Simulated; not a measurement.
# Settings and their price: Pnnm (COD entry) AlH3, size series (288 atoms)

The cell holds 288 atoms: 72 Al and 216 H. Its edges and angles: a = 16.142 Å, b = 14.711 Å, c = 11.550 Å, α = 90.0°, β = 90.0°, γ = 90.0°. It derives from AlH3 (Pnnm, COD entry), repeated 3×2×2. Pnnm (COD entry) AlH3 (cell 5.381, 7.356, 5.775, 90, 90, 90), 3 x 2 x 2 conventional cells; ideal positions.

Geometry: as built.

Reference run: Kohn-Sham DFT, PBE, PAW (set soft_2), plane waves, cutoff 420 eV, Γ point, gaussian smearing of 0.05 eV.

* r.m.s. force component: 0.3648 eV/Å
* pressure: 0.2402 GPa
* gap (highest filled to lowest empty level): 3.339 eV
* SCF cycles: 7
* time: 61 s on 4 threads of Arm Neoverse V1, shared host

Q: Estimate how much each variant changes the results, and its time and memory.
- support functions medium
- support functions low
- support functions high
- support functions medium, density matrix cut at 8 Å
- support functions medium, density matrix cut at 10 Å
- support functions medium, density matrix cut at 12 Å
- support functions medium, density matrix cut at 15 Å
- support functions medium, density matrix cut at 20 Å

Each row is set against the plane-wave reference (Kohn-Sham DFT, PBE, PAW (set soft_2), plane waves; r.m.s. force component 0.365 eV/Å). Energies are set beside the reference only for runs with its functional, potentials and electron count. Times are for 4 threads of Arm Neoverse V1, shared host. The reference's time includes the DOS, the stress and grids, which some other runs skip.

```
                                                 run  Δ force, r.m.s. (meV/Å)  share of r.m.s. force (%)  Δ energy (meV/atom)  Δ gap (eV)  cycles     time  host memory (GiB)
                                           reference                        -                          -                    -           -       7     61 s                3.5
                            support functions medium                    0.634                      0.174                -1.83     -3.0e-4       9     77 s                3.8
                               support functions low                    0.634                      0.174                -1.83     -3.0e-4       9     76 s                3.8
                              support functions high                    0.515                      0.141                -1.84     -1.0e-4      12  4.2 min                6.5
 support functions medium, density matrix cut at 8 Å                    0.631                      0.173                -1.83           -       9  1.8 min                4.0
support functions medium, density matrix cut at 10 Å                    0.631                      0.173                -1.83           -       9  1.9 min                4.0
support functions medium, density matrix cut at 12 Å                    0.631                      0.173                -1.83           -       9  1.9 min                3.9
support functions medium, density matrix cut at 15 Å                    0.631                      0.173                -1.83           -       9    2 min                4.0
support functions medium, density matrix cut at 20 Å                    0.631                      0.173                -1.83           -       9  1.9 min                4.0
```

Among numerical settings the force difference runs from 0.52 meV/Å (support functions high) to 0.63 meV/Å (support functions medium). At 288 atoms the fastest of the runs at a preset level, support functions low, takes roughly 1.2 times the time of plane waves (whose run also made extra analyses, so the like-for-like ratio is larger), in 9 SCF cycles against 7. Differences between support functions and plane waves include what basis error the plane-wave run still has. The force difference hardly changes among these support-function runs, which points to the basis of the plane-wave reference as its main source. As the density matrix cut goes from 8 to 20 Å, the force difference goes from 0.63 to 0.63 meV/Å, while the time lies between 1.8 min and 2 min. 

[Logs are printed without paths, hosts, clocks, repeated set-up lines and the standing remarks that a program may print on its own settings, such as how far it seeks lower states.]

[Hosts, paths, dates, database ids (printed as entryN), source tags and the programs' standing remarks are cut or masked in the printed files.]
